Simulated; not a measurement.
**ZrSi2: the spin part of the Knight shift**

Aim: the contact shift that conduction electrons give to the nuclei of ZrSi2, and how far it is converged.

Program: an electronic-structure code. Level of theory: DFT, PBE, plane-wave PAW, default files (PAW set soft_2), collinear spin, scalar-relativistic. Results are calculated unless marked as measured.

### 1. The starting structure

The structure is orthorhombic, space group Cmcm (No. 63). Conventional cell: a = 3.706 Å, b = 14.735 Å, c = 3.672 Å, α = 90.00°, β = 90.00°, γ = 90.00°. Nearest to Zr lie 10 Si at 2.72 to 2.97 Å. Si has 4 Si at 2.61 Å and 4 Zr at 2.81 to 2.83 Å nearest. Nearest to Si lie 2 Si at 2.40 Å and 6 Zr at 2.72 to 2.97 Å. Farther neighbours are not listed.

As a file:

```cif
data_structure
_symmetry_space_group_name_H-M 'Cmcm'
_symmetry_Int_Tables_number 63
_cell_length_a 3.7060
_cell_length_b 14.7350
_cell_length_c 3.6720
_cell_angle_alpha 90.000
_cell_angle_beta 90.000
_cell_angle_gamma 90.000
_cell_volume 200.52
loop_
_atom_site_label
_atom_site_type_symbol
_atom_site_symmetry_multiplicity
_atom_site_Wyckoff_symbol
_atom_site_fract_x
_atom_site_fract_y
_atom_site_fract_z
_atom_site_occupancy
Zr1 Zr 4 c 0.50000 0.39460 0.75000 1
Si1 Si 4 c 0.00000 0.24960 0.75000 1
Si2 Si 4 c 0.50000 0.05220 0.75000 1
```

The cell is an entry of the Crystallography Open Database; it need not be the form that is stable at ambient conditions.

### 2. Applying a field to the spins

A field acting on the spins alone polarises the electrons at the Fermi level, and through exchange the cores. The spin density that this leaves at a nucleus gives the contact field (2μ₀/3) μB ρ_s, and its ratio to B is the isotropic contact shift K; the spin-dipolar anisotropy is not included. The field, 400 T, is far above laboratory fields so that the moment stands clear of numerical noise; it splits the spins by 46 meV, against a smearing of 50 meV. The net moment comes from states near the Fermi level, so the mesh must be dense.

Contents of input.yaml:

```yaml
crystal:
  lattice:
    - [1.853, -7.3675, 0.0]
    - [1.853, 7.3675, 0.0]
    - [0.0, 0.0, 3.672]
  atoms:
    - { symbol: Zr, position: [0.1054, 0.8946, 0.25] }
    - { symbol: Zr, position: [0.8946, 0.1054, 0.75] }
    - { symbol: Si, position: [0.7504, 0.2496, 0.25] }
    - { symbol: Si, position: [0.2496, 0.7504, 0.75] }
    - { symbol: Si, position: [0.4478, 0.5522, 0.25] }
    - { symbol: Si, position: [0.5522, 0.4478, 0.75] }
kpoints:
  mp_grid: { grid: [10, 10, 10] }
scf:
  lower_state_search: "off"
  occupations: { method: fermi_dirac, width: 0.05 }
  convergence: { dr2_threshold: 1.0e-10 }
hamiltonian:
  xc: pbe
output:
  efg: { contact_densities: true, quadrupole_moments_barn: { Zr: -0.176 } }
  forces: false
  dos: { de: 0.02 }
  write_density: true
  write_potential: true
  elf: true
  volumetric_format: npy
magnetization:
  spin_polarized: true
  magnetic_field: 400
```

Launch:

```console
$ dft run input.yaml --threads 4 --pin off --max-ram 8192MiB --backend cpu --events-out ev --progress --plain --runs-dir out
```

Numbers of over 12 decimals in the logs are rounded to 6 here.

What it wrote:

```text
[a pick of lines, long numbers rounded; other set-up, energy and force rows are left out]
Functional definition: PBE
Basis set: ecut = 420 eV, 1963 PW (Γ), FFT grids on a1+a2, a2, a3
Symmetry: 8 space group operations
k-points: 186 of 1000
SCF iter   1: F=—  HF=-10915.418149 eV  |F-HF|=—  |Δ(HF+E_count)|=         —  Δρ=1.58e-2 (↑1.58e-2 ↓1.57e-2)  dr2=2.83e0  dr2_m=2.66e-5  M=0.027 μB ∫|m|=0.027 μB  β_m=1.00  ethr=3.10e-3  ⟨swp⟩=6.4  Hψ=52589  notcnv=0  defer=26
preconditioner: auto → Kerker (q_TF=auto, 2.341 Å⁻¹)  [metal: Δε(μ)=0.014 eV  Ē_g=6.944 eV  σ=0.050 eV  W_gap=0.07  n_scr=18 (ndim 8)  ℏωp=18.2 eV  f_vac=0.000  D(μ)=1.17/eV (n_scr^D=2)]
SCF iter   2: F=—  HF=-10915.194638 eV  |F-HF|=—  |Δ(HF+E_count)|=   2.24e-1  Δρ=1.20e-2 (↑1.20e-2 ↓1.19e-2)  dr2=1.59e0  dr2_m=1.50e-6  M=0.032 μB ∫|m|=0.032 μB  β_m=1.00  ethr=3.10e-3  ⟨swp⟩=1.0  Hψ=13392  notcnv=0  defer=48
SCF iter   3: F=—  HF=-10912.034538 eV  |F-HF|=—  |Δ(HF+E_count)|=    3.16e0  Δρ=1.93e-2 (↑1.88e-2 ↓1.93e-2)  dr2=1.17e-1  dr2_m=3.24e-1  M=3.322 μB ∫|m|=3.322 μB  ethr=3.10e-3  ⟨swp⟩=2.4  Hψ=15853  notcnv=0  defer=56
SCF iter   4: F=—  HF=-10914.542193 eV  |F-HF|=—  |Δ(HF+E_count)|=         —  Δρ=1.72e-2 (↑1.72e-2 ↓1.63e-2)  dr2=5.28e-2  dr2_m=2.50e-1  M=0.399 μB ∫|m|=0.429 μB  β_m=0.30  ethr=2.93e-4  ⟨swp⟩=3.3  Hψ=22191  notcnv=0  defer=559
SCF iter   5: F=—  HF=-10914.703873 eV  |F-HF|=—  |Δ(HF+E_count)|=   1.62e-1  Δρ=1.26e-2 (↑1.26e-2 ↓1.21e-2)  dr2=2.81e-2  dr2_m=1.36e-1  M=0.294 μB ∫|m|=0.325 μB  β_m=0.30  ethr=1.32e-4  ⟨swp⟩=1.5  Hψ=10949  notcnv=0  defer=559
SCF iter   6: F=—  HF=-10914.790093 eV  |F-HF|=—  |Δ(HF+E_count)|=   8.62e-2  Δρ=9.08e-3 (↑8.85e-3 ↓9.08e-3)  dr2=7.47e-3  dr2_m=7.32e-2  M=0.220 μB ∫|m|=0.251 μB  β_m=0.30  ethr=7.04e-5  ⟨swp⟩=2.6  Hψ=17464  notcnv=0  defer=559
SCF iter   7: F=—  HF=-10914.840458 eV  |F-HF|=—  |Δ(HF+E_count)|=   5.04e-2  Δρ=6.63e-3 (↑6.49e-3 ↓6.63e-3)  dr2=8.87e-4  dr2_m=3.95e-2  M=0.170 μB ∫|m|=0.198 μB  β_m=0.30  ethr=1.87e-5  ⟨swp⟩=2.4  Hψ=13892  notcnv=0  defer=559
SCF iter   8: F=—  HF=-10914.868074 eV  |F-HF|=—  |Δ(HF+E_count)|=   2.76e-2  Δρ=4.83e-3 (↑4.81e-3 ↓4.83e-3)  dr2=5.56e-5  dr2_m=2.13e-2  M=0.135 μB ∫|m|=0.159 μB  β_m=0.30  ethr=2.22e-6  ⟨swp⟩=2.0  Hψ=15465  notcnv=0  defer=559
SCF iter   9: F=—  HF=-10914.883159 eV  |F-HF|=—  |Δ(HF+E_count)|=   1.51e-2  Δρ=3.56e-3 (↑3.53e-3 ↓3.56e-3)  dr2=3.53e-5  dr2_m=1.15e-2  M=0.110 μB ∫|m|=0.130 μB  β_m=0.65  ethr=1.39e-7  ⟨swp⟩=2.0  Hψ=17509  notcnv=0  defer=559
SCF iter  10: F=—  HF=-10914.901712 eV  |F-HF|=—  |Δ(HF+E_count)|=         —  Δρ=1.84e-4 (↑1.84e-4 ↓1.81e-4)  dr2=2.71e-6  dr2_m=3.02e-5  M=0.030 μB ∫|m|=0.030 μB  β_m=0.65  ethr=8.83e-8  ⟨swp⟩=7.7  Hψ=45179  notcnv=0  defer=112
SCF iter  11: F=—  HF=-10914.901748 eV  |F-HF|=—  |Δ(HF+E_count)|=   3.59e-5  Δρ=8.34e-5 (↑8.34e-5 ↓8.01e-5)  dr2=8.51e-7  dr2_m=6.01e-6  M=0.032 μB ∫|m|=0.032 μB  β_m=0.82  ethr=6.78e-9  ⟨swp⟩=2.0  Hψ=20244  notcnv=0  defer=114
SCF iter  12: F=—  HF=-10914.901758 eV  |F-HF|=—  |Δ(HF+E_count)|=   1.04e-5  Δρ=8.00e-6 (↑8.00e-6 ↓7.45e-6)  dr2=6.65e-8  dr2_m=4.73e-8  M=0.034 μB ∫|m|=0.034 μB  β_m=0.91  ethr=2.13e-9  ⟨swp⟩=2.0  Hψ=17463  notcnv=0  defer=114
SCF iter  13: F=—  HF=-10914.901759 eV  |F-HF|=—  |Δ(HF+E_count)|=   1.58e-7  Δρ=8.92e-7 (↑8.92e-7 ↓7.21e-7)  dr2=3.75e-9  dr2_m=3.16e-10  M=0.034 μB ∫|m|=0.034 μB  β_m=0.96  ethr=1.66e-10  ⟨swp⟩=2.2  Hψ=16902  notcnv=0  defer=114
SCF iter  14: F=—  HF=-10914.901759 eV  |F-HF|=—  |Δ(HF+E_count)|=  6.62e-10  Δρ=2.63e-7 (↑2.63e-7 ↓2.55e-7)  dr2=2.33e-10  dr2_m=3.70e-11  M=0.034 μB ∫|m|=0.034 μB  β_m=0.98  ethr=9.39e-12  ⟨swp⟩=2.1  Hψ=13971  notcnv=0  defer=114
SCF iter  15: F=-10914.901759 eV  HF=-10914.901759 eV  |F-HF|=1.82e-12  |Δ(HF+E_count)|=  1.00e-10  Δρ=7.35e-8 (↑4.42e-8 ↓7.35e-8)  dr2=1.45e-11  dr2_m=2.36e-12  M=0.034 μB ∫|m|=0.034 μB  β_m=0.99  ethr=1.00e-12  ⟨swp⟩=6.1  Hψ=30229  notcnv=0
SCF iter  16: F=-10914.901759 eV  HF=-10914.901759 eV  |F-HF|=1.82e-12  |Δ(HF+E_count)|=  3.64e-12  Δρ=1.55e-8 (↑1.55e-8 ↓1.13e-8)  dr2=2.33e-13  dr2_m=1.34e-13  M=0.034 μB ∫|m|=0.034 μB  β_m=0.99  ethr=1.00e-12  ⟨swp⟩=1.0  Hψ=21729  notcnv=0
SCF iter  17: F=-10914.901759 eV  HF=-10914.901759 eV  |F-HF|=3.64e-12  |Δ(HF+E_count)|=  5.46e-12  Δρ=2.23e-9 (↑2.03e-9 ↓2.23e-9)  dr2=8.25e-15  dr2_m=2.83e-15  M=0.034 μB ∫|m|=0.034 μB  ethr=1.00e-12  ⟨swp⟩=1.0  Hψ=21721  notcnv=0
SCF converged after 17 iterations
Magnetization: 0.0343 μB (20.0171 up, 19.9829 down)
Absolute magnetization: 0.0343 μB (∫|ρ↑−ρ↓|, with the PAW one-centre terms)
Per-site moments (μB) at R_I (Å): [(0.00621245, 1.123562), (0.00621245, 1.123562), (0.00263108, 1.076036), (0.00263108, 1.076036), (0.0011238, 0.988053), (0.0011238, 0.988053)]
Free energy (F): -10914.901759 eV
Fermi energy:    12.680007 eV
--- PAW observables at the nuclei: V_zz in 10²¹ V/m², potentials from the cell's mean, atoms counted from 1 ---
  atom   1  Zr V_zz =    +1.279912   η = 0.5140   by run symmetry: allowed   C_q = -5.4469 MHz
            electrostatic potential = -5926.899688 V   contact ρ = 490510.750092 e/Å³   contact ρ_s (e/Å³): all electrons -0.006175, valence +0.000282
  atom   2  Zr V_zz =    +1.279912   η = 0.5140   by run symmetry: allowed   C_q = -5.4469 MHz
            electrostatic potential = -5926.899688 V   contact ρ = 490510.750092 e/Å³   contact ρ_s (e/Å³): all electrons -0.006175, valence +0.000282
  atom   3  Si V_zz =    -4.312005   η = 0.0808   by run symmetry: allowed
            electrostatic potential = -1364.662484 V   contact ρ = 12812.081448 e/Å³   contact ρ_s (e/Å³): all electrons +0.026327, valence +0.026309
  atom   4  Si V_zz =    -4.312005   η = 0.0808   by run symmetry: allowed
            electrostatic potential = -1364.662484 V   contact ρ = 12812.081448 e/Å³   contact ρ_s (e/Å³): all electrons +0.026327, valence +0.026309
  atom   5  Si V_zz =    +3.542980   η = 0.4908   by run symmetry: allowed
            electrostatic potential = -1365.020927 V   contact ρ = 12812.130253 e/Å³   contact ρ_s (e/Å³): all electrons -0.000071, valence +0.000086
  atom   6  Si V_zz =    +3.542980   η = 0.4908   by run symmetry: allowed
            electrostatic potential = -1365.020927 V   contact ρ = 12812.130253 e/Å³   contact ρ_s (e/Å³): all electrons -0.000071, valence +0.000086
--- Band table (eV; the first three rows and the last of 372) ---
  k-point 0 ↑: bands = ["-36.1153", "-36.1028", "-14.3528", "-14.2108", "-14.1884", "-14.1865", "-14.1569", "-14.1186", "0.4848", "2.1704", "4.8363", "9.0386", "9.5745", "9.7413", "9.8633", "10.1848", "10.2202", "10.2825", "10.3208", "12.5615", "13.7719", "14.0491", "14.0594", "14.2635", "14.7814", "15.0005", "15.2298", "15.6059"]
  k-point 1 ↑: bands = ["-36.1141", "-36.1022", "-14.3477", "-14.2085", "-14.1972", "-14.1872", "-14.1647", "-14.1361", "0.6048", "2.2555", "4.9580", "8.3244", "8.7570", "9.8210", "9.9315", "10.1899", "10.3094", "10.4329", "10.8766", "13.0015", "13.1921", "13.5793", "13.7900", "14.4714", "15.1188", "15.2846", "15.4162", "15.7291"]
  k-point 2 ↑: bands = ["-36.1108", "-36.1007", "-14.3349", "-14.2351", "-14.2024", "-14.1843", "-14.1802", "-14.1756", "0.9592", "2.5101", "5.2770", "7.1180", "7.5456", "9.9469", "10.1125", "10.1917", "10.3506", "10.5972", "11.5884", "12.4283", "12.9168", "13.3418", "13.7834", "14.5011", "15.1982", "15.4875", "15.5044", "16.3311"]
  k-point 185 ↓: bands = ["-36.0487", "-36.0487", "-14.2973", "-14.2973", "-14.1642", "-14.1642", "-14.1308", "-14.1308", "3.5727", "3.5727", "3.8722", "3.8722", "8.9384", "8.9384", "9.7800", "9.7800", "10.4976", "10.4976", "11.7938", "11.7938", "12.7435", "12.7435", "14.9933", "14.9933", "15.6639", "15.6639", "15.9049", "15.9049"]
```

Elapsed: 34 s, on 4 threads of Arm Neoverse V1, shared host; peak memory 0.98 GiB; 2.2 min of CPU time.

The moment is 0.0343 μB a cell, a spin susceptibility of 7.97 × 10⁻⁶ emu per mole of atoms. With 7.769 T for 1 e/Å³:

```tsv
site	nucleus	contact shift (ppm)	from valence states	rest (mostly cores)
Zr	91Zr	-120	5.5	-125
Si(1)	29Si	511	511	0.3
Si(2)	29Si	-1.4	1.7	-3.1
```

The split depends on the files: semicore shells that they treat as valence count in the first part.

### 3. Is the response linear?

The shift is a ratio that holds only while the moment grows in step with the field, so the field is doubled.

Changes to input.yaml since step 2:

```diff
@@ -23,9 +23,4 @@
   forces: false
-  dos: { de: 0.02 }
-  write_density: true
-  write_potential: true
-  elf: true
-  volumetric_format: npy
 magnetization:
   spin_polarized: true
-  magnetic_field: 400
+  magnetic_field: 800
```

What it wrote:

```text
[a pick of lines, long numbers rounded; other set-up, energy and force rows are left out]
[...]
Basis set: ecut = 420 eV, 1963 PW (Γ), FFT grids on a1+a2, a2, a3
Symmetry: 8 space group operations
k-points: 186 of 1000
[...]
SCF converged after 16 iterations
Magnetization: 0.0676 μB (20.0338 up, 19.9662 down)
Absolute magnetization: 0.0676 μB (∫|ρ↑−ρ↓|, with the PAW one-centre terms)
Per-site moments (μB) at R_I (Å): [(0.012235, 1.123562), (0.012235, 1.123562), (0.00520011, 1.076036), (0.00520011, 1.076036), (0.00222864, 0.988053), (0.00222864, 0.988053)]
Free energy (F): -10914.902940 eV
Fermi energy:    12.677047 eV
[...]
atom   1  Zr V_zz =    +1.280651   η = 0.5153   by run symmetry: allowed   C_q = -5.4500 MHz
[...]
atom   2  Zr V_zz =    +1.280651   η = 0.5153   by run symmetry: allowed   C_q = -5.4500 MHz
[...]
atom   3  Si V_zz =    -4.313950   η = 0.0813   by run symmetry: allowed
[...]
atom   4  Si V_zz =    -4.313950   η = 0.0813   by run symmetry: allowed
[...]
atom   5  Si V_zz =    +3.540615   η = 0.4909   by run symmetry: allowed
[...]
atom   6  Si V_zz =    +3.540615   η = 0.4909   by run symmetry: allowed
[...]
```

Elapsed: 32 s, on 4 threads; peak memory 0.97 GiB.

The moment goes from 0.0343 to 0.0676 μB, a factor of 1.97, and the shift of Zr from -120 to -117 ppm. The response is linear on all sites, to 3 % of the larger of shift and valence part or 3 ppm; the largest move is +2 ppm, on Zr.

### 4. How settled the numbers are

Each row names what differs in the settings from the first run, the PAW files staying the same unless named (PBE, default files (PAW set soft_2), mesh 10×10×10, fermi dirac smearing of 0.05 eV, cutoff 420 eV, 400 T). Shifts in ppm; times on 4 threads of Arm Neoverse V1, shared host.

```tsv
run	time	χ_s (10⁻⁶ emu/mol)	Zr	Si(1)	Si(2)
first run	34 s	7.97	-120	511	-1.4
fermi dirac 0.1 eV	30 s	8.35	-120	628	6.6
mesh 10×10×9, volume × 1.040	27 s	8.35	-153	694	-26
mesh 12×12×12	46 s	8.75	-142	565	-13
```

### 5. Summary of results

| Item | Value |
| --- | --- |
| 91Zr contact shift | -120 ppm |
| 29Si contact shift, Si(1) | 511 ppm |
| 29Si contact shift, Si(2) | -1.4 ppm |
| spin susceptibility | 7.97 × 10⁻⁶ emu per mole of atoms |

**Reading.** The spin part of the Knight shift is -120 ppm on Zr, 511 ppm on Si(1) and -1.4 ppm on Si(2) in the first run. For its size, with shifts under 60 ppm counted as 60, Si(2) moves most with the settings. Widening the smearing to 0.1 eV changes the shift of Si(2) by +8 ppm. The finer mesh 12×12×12 changes the shift of Si(2) by -12 ppm; at least one site moves by over 5 %, so the first run is not converged in the mesh. Over the rows of this table on the first cell the shift spans -142 to -120 ppm on Zr, 511 to 628 ppm on Si(1) and -13 to 6.6 ppm on Si(2). On Si(2) the runs differ even in sign. On Zr the cores give a negative part that outweighs the valence part, as is usual where d states carry the induced moment. 1 further run of this session (failed, refused or on trial settings) is not shown. The orbital shift is left out; on d- and f-block metals such as Zr it can be large.

[Logs are printed without paths, hosts, clocks, repeated set-up lines and the standing remarks that a program may print on its own settings, such as how far it seeks lower states.]

[Hosts, paths, dates, database ids (printed as entryN), source tags and the programs' standing remarks are cut or masked in the printed files.]
